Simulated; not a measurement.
# C (Diamond) under uniaxial strain along [110]

How do the gap, the valleys and the masses of C (Diamond) change under stress along [110]? The cell was relaxed beforehand at this level; its volume lies 0.5 % under that of the starting entry.

Main program and level: unnamed code; DFT r2SCAN, scalar-relativistic, plane waves, PAW; PAW set soft_1.

Most raw output is cut from this account.

## 1. Starting point

Symmetry: Fd-3m, No. 227, cubic system. The conventional cell has a = 3.560 Å, b = 3.560 Å, c = 3.560 Å, α = 90.00°, β = 90.00°, γ = 90.00°. Nearest to C lie 4 C at 1.54 Å.

## 2. Tighter thresholds

The runs that follow take small differences, which need a base closer to rest than an ordinary relaxation gives.

The input, input.yaml:

```yaml
crystal:
  lattice:
    - [0.0, 1.7801444818, 1.7801444818]
    - [1.7801444818, 0.0, 1.7801444818]
    - [1.7801444818, 1.7801444818, 0.0]
  atoms:
    - { symbol: C, position: [0.5, 0.5, 0.5] }
    - { symbol: C, position: [0.75, 0.75, 0.75] }
kpoints:
  mp_grid: { grid: [8, 8, 8] }
hamiltonian:
  xc: r2scan
  pseudopotentials: { kind: paw, paw: { folder: soft_1 } }
scf:
  occupations: { method: fixed }
output:
  forces: true
  stress: true
  eigenvalues: true
relax:
  adjacent_minimum: "off"
  f_tol: 0.001
  max_steps: 60
  cell: { stress_tol: 0.01 }
```

On the command line:

```sh
$ dft run input.yaml --threads 4 --pin off --max-ram 9216MiB --backend cpu --events-out ev --progress --plain --runs-dir out
```

Run time: 1 s. Hardware: 4 threads of Intel Xeon at 2.70GHz, shared host; peak memory 0.31 GiB.

Little changed from the start: no atom moved by 0.005 Å and no cell edge by 0.1 %.

A gap read on the k-mesh alone can miss the band edges.

This step gave:

- free energy: -503.1061 eV
- pressure: 0.003071 GPa
- energy per atom: -251.5531 eV
- volume per atom: 5.641 Å³/atom
- VBM k: 0, 0, 0
- CBM k: 0, 0.375, 0.375
- gap on the ground-state mesh: 4.365 eV
- direct gap on the ground-state mesh: 5.893 eV

## 3. Cell, strain +0 %

A self-consistent run at this geometry gives its density, potential and energy.

The unstrained member of the series.

input.yaml, the sections that differ from step 2:

```yaml
scf:
  occupations: { method: gaussian, width: 0.02 }
# crystal, kpoints, hamiltonian, output: as in step 2
# relax: removed
```

Wall time 0.65 s (4 threads); peak memory 0.3 GiB; 1.3 s of CPU time.

The pressure is 0.00 GPa.

The run ends at a pressure of 0.00 GPa.

## 4. Band edges, strain +0 %

The curvature is taken from levels at small steps around each extremum, in 13 directions and at two step lengths.

input.yaml, the sections that differ from step 3:

```yaml
scf:
  occupations: { method: gaussian, width: 0.01 }
  n_extra_bands: 8
output:
  eigenvalues: true
  eigenstates:
    kpoints:
      - [0.0, 0.361855118, 0.361855118]
      - [0.0, 0.364121669, 0.364121669]
      - [0.00226655, 0.361855118, 0.364121669]
      - [0.00226655, 0.364121669, 0.361855118]
      - [0.001602693, 0.363457812, 0.365060505]
      - [-0.001602693, 0.363457812, 0.361855118]
      - [0.001602693, 0.365060505, 0.363457812]
      - [-0.001602693, 0.361855118, 0.363457812]
      [... 98 more points cut here ...]
checkpoint:
  read: start.run
  write: ck
  compress: false
  write_wavefunctions: false
  write_every: 100000
# crystal, kpoints, hamiltonian: as in step 3
```

It took 0.83 s on 4 threads; peak memory 0.28 GiB; 1.7 s of CPU time.

Principal masses from central differences at 0.008 and 0.03 1/Å; none where several bands meet, where no mass tensor could be fitted or where the gap at the point is too small for a parabola. Band extrema:

```csv
band,point,k1,k2,k3,valleys in the zone,degeneracy,E - E_VBM (eV),direct gap there (eV),m1 (m_e),m2 (m_e),m3 (m_e),DOS mass of one valley (m_e),conductivity mass (m_e),non-parabolicity (1/eV)
conduction,Γ-X,0,0.3619,0.3619,6,1,4.36,10.32,0.275,0.275,1.56,0.491,0.379,-
valence,Γ,0,0,0,1,3,0,5.893,-,-,-,-,-,-
```

The gap is 4.360 eV.

## 5. Cell, strain -0.5 %

The strain along the axis is imposed. The two axes across it are adjusted in a few runs until their stresses vanish, with the ions relaxed where symmetry leaves them free; the last run is shown.

input.yaml, the sections that differ from step 4:

```yaml
crystal:
  lattice:
    - [-0.004512432, 1.7757561914, 1.7811015171]
    - [1.7757561914, -0.004512432, 1.7811015171]
    - [1.7712437594, 1.7712437594, 0.0]
  atoms:
    - { symbol: C, position: [0.5, 0.5, 0.5] }
    - { symbol: C, position: [0.75, 0.75, 0.75] }
scf:
  occupations: { method: gaussian, width: 0.02 }
output:
  forces: true
  stress: true
  eigenvalues: true
relax:
  adjacent_minimum: "off"
  f_tol: 0.001
  max_steps: 60
# kpoints, hamiltonian: as in step 4
# checkpoint: removed
```

It took 2.4 s on 4 threads; peak memory 0.34 GiB.

No atom moved by 0.005 Å in the relaxation.

With a free strain of +0.01 % and +0.05 %, built into this cell, the stress on the free axes is gone.

## 6. Band edges, strain -0.5 %

The input, input.yaml:

```yaml
crystal:
  lattice:
    - [-0.004512432, 1.7757561914, 1.7811015171]
    - [1.7757561914, -0.004512432, 1.7811015171]
    - [1.7712437594, 1.7712437594, 0.0]
  atoms:
    - { symbol: C, position: [0.4999574913, 0.4999574913, 0.5000425087] }
    - { symbol: C, position: [0.7500425087, 0.7500425087, 0.7499574913] }
kpoints:
  mp_grid: { grid: [8, 8, 8] }
hamiltonian:
  xc: r2scan
  pseudopotentials: { kind: paw, paw: { folder: soft_1 } }
scf:
  occupations: { method: gaussian, width: 0.01 }
  n_extra_bands: 8
output:
  eigenvalues: true
  eigenstates:
    kpoints:
      - [0.000549452, 0.361704646, 0.362254098]
      - [0.000543706, 0.363965609, 0.364509315]
      - [0.002810415, 0.361698901, 0.364509315]
      - [0.00281722, 0.363972415, 0.362254098]
      - [0.002144131, 0.363299326, 0.365443457]
      - [-0.001053353, 0.363307451, 0.362254098]
      - [0.002148944, 0.364906943, 0.363848777]
      - [-0.001058166, 0.361699834, 0.363848777]
      [... 151 more points cut here ...]
checkpoint:
  read: start.run
  write: ck
  compress: false
  write_wavefunctions: false
  write_every: 100000
```

It took 1.1 s on 4 threads; peak memory 0.3 GiB; 3 s of CPU time.

Principal masses from central differences at 0.008 and 0.03 1/Å; none where several bands meet, where no mass tensor could be fitted or where the gap at the point is too small for a parabola; none for the valence maximum, since another band lies close below it and the curvature changes within a few kT or between the two step lengths. Band extrema:

| band | point | k1 | k2 | k3 | valleys in the zone | degeneracy | E - E_VBM (eV) | direct gap there (eV) | m1 (m_e) | m2 (m_e) | m3 (m_e) | DOS mass of one valley (m_e) | conductivity mass (m_e) | non-parabolicity (1/eV) |
| --- | --- | --- | --- | --- | --- | --- | --- | --- | --- | --- | --- | --- | --- | --- |
| conduction | Γ-X | 5.00e-4 | 0.3617 | 0.3623 | 4 | 1 | 4.323 | 10.34 | 0.275 | 0.275 | 1.56 | 0.491 | 0.379 | - |
| conduction | Γ-X | 0.3615 | 0.3615 | 0 | 2 | 1 | 4.396 | 10.32 | 0.264 | 0.288 | 1.59 | 0.494 | 0.38 | - |
| valence | Γ | 0 | 0 | 0 | 1 | 1 | 0 | 5.795 | - | - | - | - | - | - |

The gap is 4.323 eV, -36 meV against the first member of the series.

## 7. Cell, strain +0.5 %

input.yaml, the sections that differ from step 6:

```yaml
crystal:
  lattice:
    - [0.004512432, 1.7845327722, 1.7791874465]
    - [1.7845327722, 0.004512432, 1.7791874465]
    - [1.7890452042, 1.7890452042, 0.0]
  atoms:
    - { symbol: C, position: [0.5, 0.5, 0.5] }
    - { symbol: C, position: [0.75, 0.75, 0.75] }
scf:
  occupations: { method: gaussian, width: 0.02 }
output:
  forces: true
  stress: true
  eigenvalues: true
relax:
  adjacent_minimum: "off"
  f_tol: 0.001
  max_steps: 60
# kpoints, hamiltonian: as in step 6
# checkpoint: removed
```

Elapsed: 2.8 s, on 4 threads; peak memory 0.34 GiB; 7.8 s of CPU time.

Hardly anything moved in the relaxation; the energy changed by under 0.2 meV an atom.

With a free strain of -0.01 % and -0.05 %, built into this cell, the stress on the free axes is gone.

## 8. Band edges, strain +0.5 %

The input, input.yaml:

```yaml
crystal:
  lattice:
    - [0.004512432, 1.7845327722, 1.7791874465]
    - [1.7845327722, 0.004512432, 1.7791874465]
    - [1.7890452042, 1.7890452042, 0.0]
  atoms:
    - { symbol: C, position: [0.5000356899, 0.5000356899, 0.4999643101] }
    - { symbol: C, position: [0.7499643101, 0.7499643101, 0.7500356899] }
kpoints:
  mp_grid: { grid: [8, 8, 8] }
hamiltonian:
  xc: r2scan
  pseudopotentials: { kind: paw, paw: { folder: soft_1 } }
scf:
  occupations: { method: gaussian, width: 0.01 }
  n_extra_bands: 8
output:
  eigenvalues: true
  eigenstates:
    kpoints:
      - [-0.000551931, 0.360992151, 0.36044022]
      - [-0.000546186, 0.363264289, 0.362718103]
      - [0.001720207, 0.360997897, 0.362718103]
      - [0.001713401, 0.363257483, 0.36044022]
      - [0.001058776, 0.362602858, 0.363661633]
      - [-0.002154512, 0.362594733, 0.36044022]
      - [0.001053963, 0.364200627, 0.362050927]
      - [-0.0021497, 0.360996964, 0.362050927]
      [... 151 more points cut here ...]
checkpoint:
  read: start.run
  write: ck
  compress: false
  write_wavefunctions: false
  write_every: 100000
```

Elapsed: 1.1 s, on 4 threads; peak memory 0.3 GiB.

Principal masses from central differences at 0.008 and 0.03 1/Å; none where several bands meet, where no mass tensor could be fitted or where the gap at the point is too small for a parabola. Band extrema:

| band | point | k1 | k2 | k3 | valleys in the zone | degeneracy | E - E_VBM (eV) | direct gap there (eV) | m1 (m_e) | m2 (m_e) | m3 (m_e) | DOS mass of one valley (m_e) | conductivity mass (m_e) | non-parabolicity (1/eV) |
| --- | --- | --- | --- | --- | --- | --- | --- | --- | --- | --- | --- | --- | --- | --- |
| conduction | Γ-X | -6.00e-4 | 0.361 | 0.3604 | 4 | 1 | 4.344 | 10.29 | 0.275 | 0.275 | 1.56 | 0.491 | 0.379 | - |
| conduction | Γ-X | 0.3622 | 0.3622 | 0 | 2 | 1 | 4.266 | 10.22 | 0.265 | 0.287 | 1.57 | 0.492 | 0.38 | - |
| valence | Γ | 0 | 0 | 0 | 1 | 1 | 0 | 5.788 | 0.269 | 0.283 | 0.478 | 0.331 | 0.321 | - |

The gap is 4.266 eV, -94 meV against the first member of the series.

## 9. Cell, strain -1 %

input.yaml, the sections that differ from step 8:

```yaml
crystal:
  lattice:
    - [-0.009024864, 1.771367901, 1.7820585525]
    - [1.771367901, -0.009024864, 1.7820585525]
    - [1.762343037, 1.762343037, 0.0]
  atoms:
    - { symbol: C, position: [0.5, 0.5, 0.5] }
    - { symbol: C, position: [0.75, 0.75, 0.75] }
scf:
  occupations: { method: gaussian, width: 0.02 }
output:
  forces: true
  stress: true
  eigenvalues: true
relax:
  adjacent_minimum: "off"
  f_tol: 0.001
  max_steps: 60
# kpoints, hamiltonian: as in step 8
# checkpoint: removed
```

It took 2.8 s on 4 threads; peak memory 0.34 GiB; 7.8 s of CPU time.

No atom moved by 0.005 Å in the relaxation.

With a free strain of +0.01 % and +0.11 %, built into this cell, the stress on the free axes is gone.

## 10. Band edges, strain -1 %

The input, input.yaml:

```yaml
crystal:
  lattice:
    - [-0.009024864, 1.771367901, 1.7820585525]
    - [1.771367901, -0.009024864, 1.7820585525]
    - [1.762343037, 1.762343037, 0.0]
  atoms:
    - { symbol: C, position: [0.4999081363, 0.4999081363, 0.5000918637] }
    - { symbol: C, position: [0.7500918637, 0.7500918637, 0.7499081363] }
kpoints:
  mp_grid: { grid: [8, 8, 8] }
hamiltonian:
  xc: r2scan
  pseudopotentials: { kind: paw, paw: { folder: soft_1 } }
scf:
  occupations: { method: gaussian, width: 0.01 }
  n_extra_bands: 8
output:
  eigenvalues: true
  eigenstates:
    kpoints:
      - [0.001097216, 0.36205142, 0.363148636]
      - [0.001085725, 0.364306796, 0.365392521]
      - [0.003352592, 0.362039929, 0.365392521]
      - [0.003366203, 0.364320407, 0.363148636]
      - [0.002683882, 0.363638086, 0.366321968]
      - [-0.000505701, 0.363654337, 0.363148636]
      - [0.002693507, 0.365250628, 0.364735302]
      - [-0.000515326, 0.362041795, 0.364735302]
      [... 151 more points cut here ...]
checkpoint:
  read: start.run
  write: ck
  compress: false
  write_wavefunctions: false
  write_every: 100000
```

It took 1.3 s on 4 threads; peak memory 0.3 GiB; 3.8 s of CPU time.

Principal masses from central differences at 0.008 and 0.03 1/Å; none where several bands meet, where no mass tensor could be fitted or where the gap at the point is too small for a parabola; none for the valence maximum, since another band lies close below it and the curvature changes within a few kT or between the two step lengths. Band extrema:

```
      band  point      k1      k2      k3  valleys in the zone  degeneracy  E - E_VBM (eV)  direct gap there (eV)  m1 (m_e)  m2 (m_e)  m3 (m_e)  DOS mass of one valley (m_e)  conductivity mass (m_e)  non-parabolicity (1/eV)
conduction    Γ-X  0.0011  0.3621  0.3631                    4           1           4.284                  10.37     0.274     0.275      1.56                          0.49                    0.379                        -
conduction    Γ-X  0.3628  0.3628       0                    2           1           4.424                  10.33     0.253     0.302      1.63                         0.499                    0.381                        -
   valence      Γ       0       0       0                    1           1               0                  5.694         -         -         -                             -                        -                        -
```

The gap is 4.284 eV, -75 meV against the first member of the series.

## 11. Cell, strain +1 %

input.yaml, the sections that differ from step 10:

```yaml
crystal:
  lattice:
    - [0.009026193, 1.7889197337, 1.7782748122]
    - [1.7889197337, 0.009026193, 1.7782748122]
    - [1.7979459266, 1.7979459266, 0.0]
  atoms:
    - { symbol: C, position: [0.5, 0.5, 0.5] }
    - { symbol: C, position: [0.75, 0.75, 0.75] }
scf:
  occupations: { method: gaussian, width: 0.02 }
output:
  forces: true
  stress: true
  eigenvalues: true
relax:
  adjacent_minimum: "off"
  f_tol: 0.001
  max_steps: 60
# kpoints, hamiltonian: as in step 10
# checkpoint: removed
```

Elapsed: 2.9 s, on 4 threads; peak memory 0.34 GiB; 8.2 s of CPU time.

With a free strain of -0.01 % and -0.10 %, built into this cell, the stress on the free axes is gone.

## 12. Band edges, strain +1 %

The input, input.yaml:

```yaml
crystal:
  lattice:
    - [0.009026193, 1.7889197337, 1.7782748122]
    - [1.7889197337, 0.009026193, 1.7782748122]
    - [1.7979459266, 1.7979459266, -1.0e-10]
  atoms:
    - { symbol: C, position: [0.5000645676, 0.5000645676, 0.4999354324] }
    - { symbol: C, position: [0.7499354324, 0.7499354324, 0.7500645676] }
kpoints:
  mp_grid: { grid: [8, 8, 8] }
hamiltonian:
  xc: r2scan
  pseudopotentials: { kind: paw, paw: { folder: soft_1 } }
scf:
  occupations: { method: gaussian, width: 0.01 }
  n_extra_bands: 8
output:
  eigenvalues: true
  eigenstates:
    kpoints:
      - [-0.001106889, 0.360626498, 0.359519609]
      - [-0.001095397, 0.362904221, 0.361808825]
      - [0.001170834, 0.36063799, 0.361808825]
      - [0.001157281, 0.362890668, 0.359519609]
      - [0.000511831, 0.362245218, 0.362757049]
      - [-0.002709356, 0.362228965, 0.359519609]
      - [0.000502247, 0.363838101, 0.361138329]
      - [-0.002699773, 0.360636082, 0.361138329]
      [... 151 more points cut here ...]
checkpoint:
  read: start.run
  write: ck
  compress: false
  write_wavefunctions: false
  write_every: 100000
```

Run time: 1.3 s. Hardware: 4 threads; peak memory 0.3 GiB.

Principal masses from central differences at 0.008 and 0.03 1/Å; none where several bands meet, where no mass tensor could be fitted or where the gap at the point is too small for a parabola. Band extrema:

```csv
band,point,k1,k2,k3,valleys in the zone,degeneracy,E - E_VBM (eV),direct gap there (eV),m1 (m_e),m2 (m_e),m3 (m_e),DOS mass of one valley (m_e),conductivity mass (m_e),non-parabolicity (1/eV)
conduction,Γ-X,-0.0011,0.3606,0.3595,4,1,4.329,10.25,0.275,0.276,1.57,0.492,0.38,-
conduction,Γ-X,0.364,0.364,0,2,1,4.17,10.12,0.255,0.3,1.57,0.494,0.38,-
valence,Γ,0,0,0,1,1,0,5.685,0.261,0.288,0.475,0.329,0.319,-
```

The gap is 4.170 eV, -190 meV against the first member of the series.

## 13. Cell, strain -1.5 %

input.yaml, the sections that differ from step 12:

```yaml
crystal:
  lattice:
    - [-0.0135343453, 1.7669766599, 1.7830356428]
    - [1.7669766599, -0.0135343453, 1.7830356428]
    - [1.7534423146, 1.7534423146, 0.0]
  atoms:
    - { symbol: C, position: [0.5, 0.5, 0.5] }
    - { symbol: C, position: [0.75, 0.75, 0.75] }
scf:
  occupations: { method: gaussian, width: 0.02 }
output:
  forces: true
  stress: true
  eigenvalues: true
relax:
  adjacent_minimum: "off"
  f_tol: 0.001
  max_steps: 60
# kpoints, hamiltonian: as in step 12
# checkpoint: removed
```

The job ended after 2.7 s (4 threads; peak memory 0.34 GiB; 7.5 s of CPU time).

With a free strain of +0.02 % and +0.16 %, built into this cell, the stress on the free axes is gone.

## 14. Band edges, strain -1.5 %

The input, input.yaml:

```yaml
crystal:
  lattice:
    - [-0.0135343453, 1.7669766599, 1.7830356428]
    - [1.7669766599, -0.0135343453, 1.7830356428]
    - [1.7534423146, 1.7534423146, 0.0]
  atoms:
    - { symbol: C, position: [0.4998519746, 0.4998519746, 0.5001480254] }
    - { symbol: C, position: [0.7501480254, 0.7501480254, 0.7498519746] }
kpoints:
  mp_grid: { grid: [8, 8, 8] }
hamiltonian:
  xc: r2scan
  pseudopotentials: { kind: paw, paw: { folder: soft_1 } }
scf:
  occupations: { method: gaussian, width: 0.01 }
  n_extra_bands: 8
output:
  eigenvalues: true
  eigenstates:
    kpoints:
      - [0.001642301, 0.362393846, 0.364036147]
      - [0.001625069, 0.364643631, 0.366268699]
      - [0.003892086, 0.362376614, 0.366268699]
      - [0.003912533, 0.364664078, 0.364036147]
      - [0.003220954, 0.363972499, 0.367193453]
      - [3.9278e-05, 0.363996869, 0.364036147]
      - [0.003235412, 0.36558998, 0.3656148]
      - [2.482e-05, 0.362379388, 0.3656148]
      [... 151 more points cut here ...]
checkpoint:
  read: start.run
  write: ck
  compress: false
  write_wavefunctions: false
  write_every: 100000
```

Run time: 1.1 s. Hardware: 4 threads; peak memory 0.3 GiB; 3.2 s of CPU time.

Principal masses from central differences at 0.008 and 0.03 1/Å; none where several bands meet, where no mass tensor could be fitted or where the gap at the point is too small for a parabola. Band extrema:

```
      band  point      k1      k2     k3  valleys in the zone  degeneracy  E - E_VBM (eV)  direct gap there (eV)  m1 (m_e)  m2 (m_e)  m3 (m_e)  DOS mass of one valley (m_e)  conductivity mass (m_e)  non-parabolicity (1/eV)
conduction    Γ-X  0.0016  0.3624  0.364                    4           1           4.243                  10.39     0.274     0.276      1.61                         0.495                     0.38                        -
conduction    Γ-X  0.3653  0.3653      0                    2           1           4.443                  10.34     0.243      0.32      1.69                         0.508                    0.383                        -
   valence      Γ       0       0      0                    1           1               0                   5.59     0.192     0.287      1.99                         0.479                    0.327                        -
```

The gap is 4.243 eV, -117 meV against the first member of the series.

(Part 1 of 2 ends here.)

[Launcher and loader lines and one remark on files are left out of these logs.]

[Logs are printed without paths, hosts, clocks, repeated set-up lines and the standing remarks that a program may print on its own settings, such as how far it seeks lower states.]

[Hosts, paths, dates, database ids (printed as entryN), source tags and the programs' standing remarks are cut or masked in the printed files.]
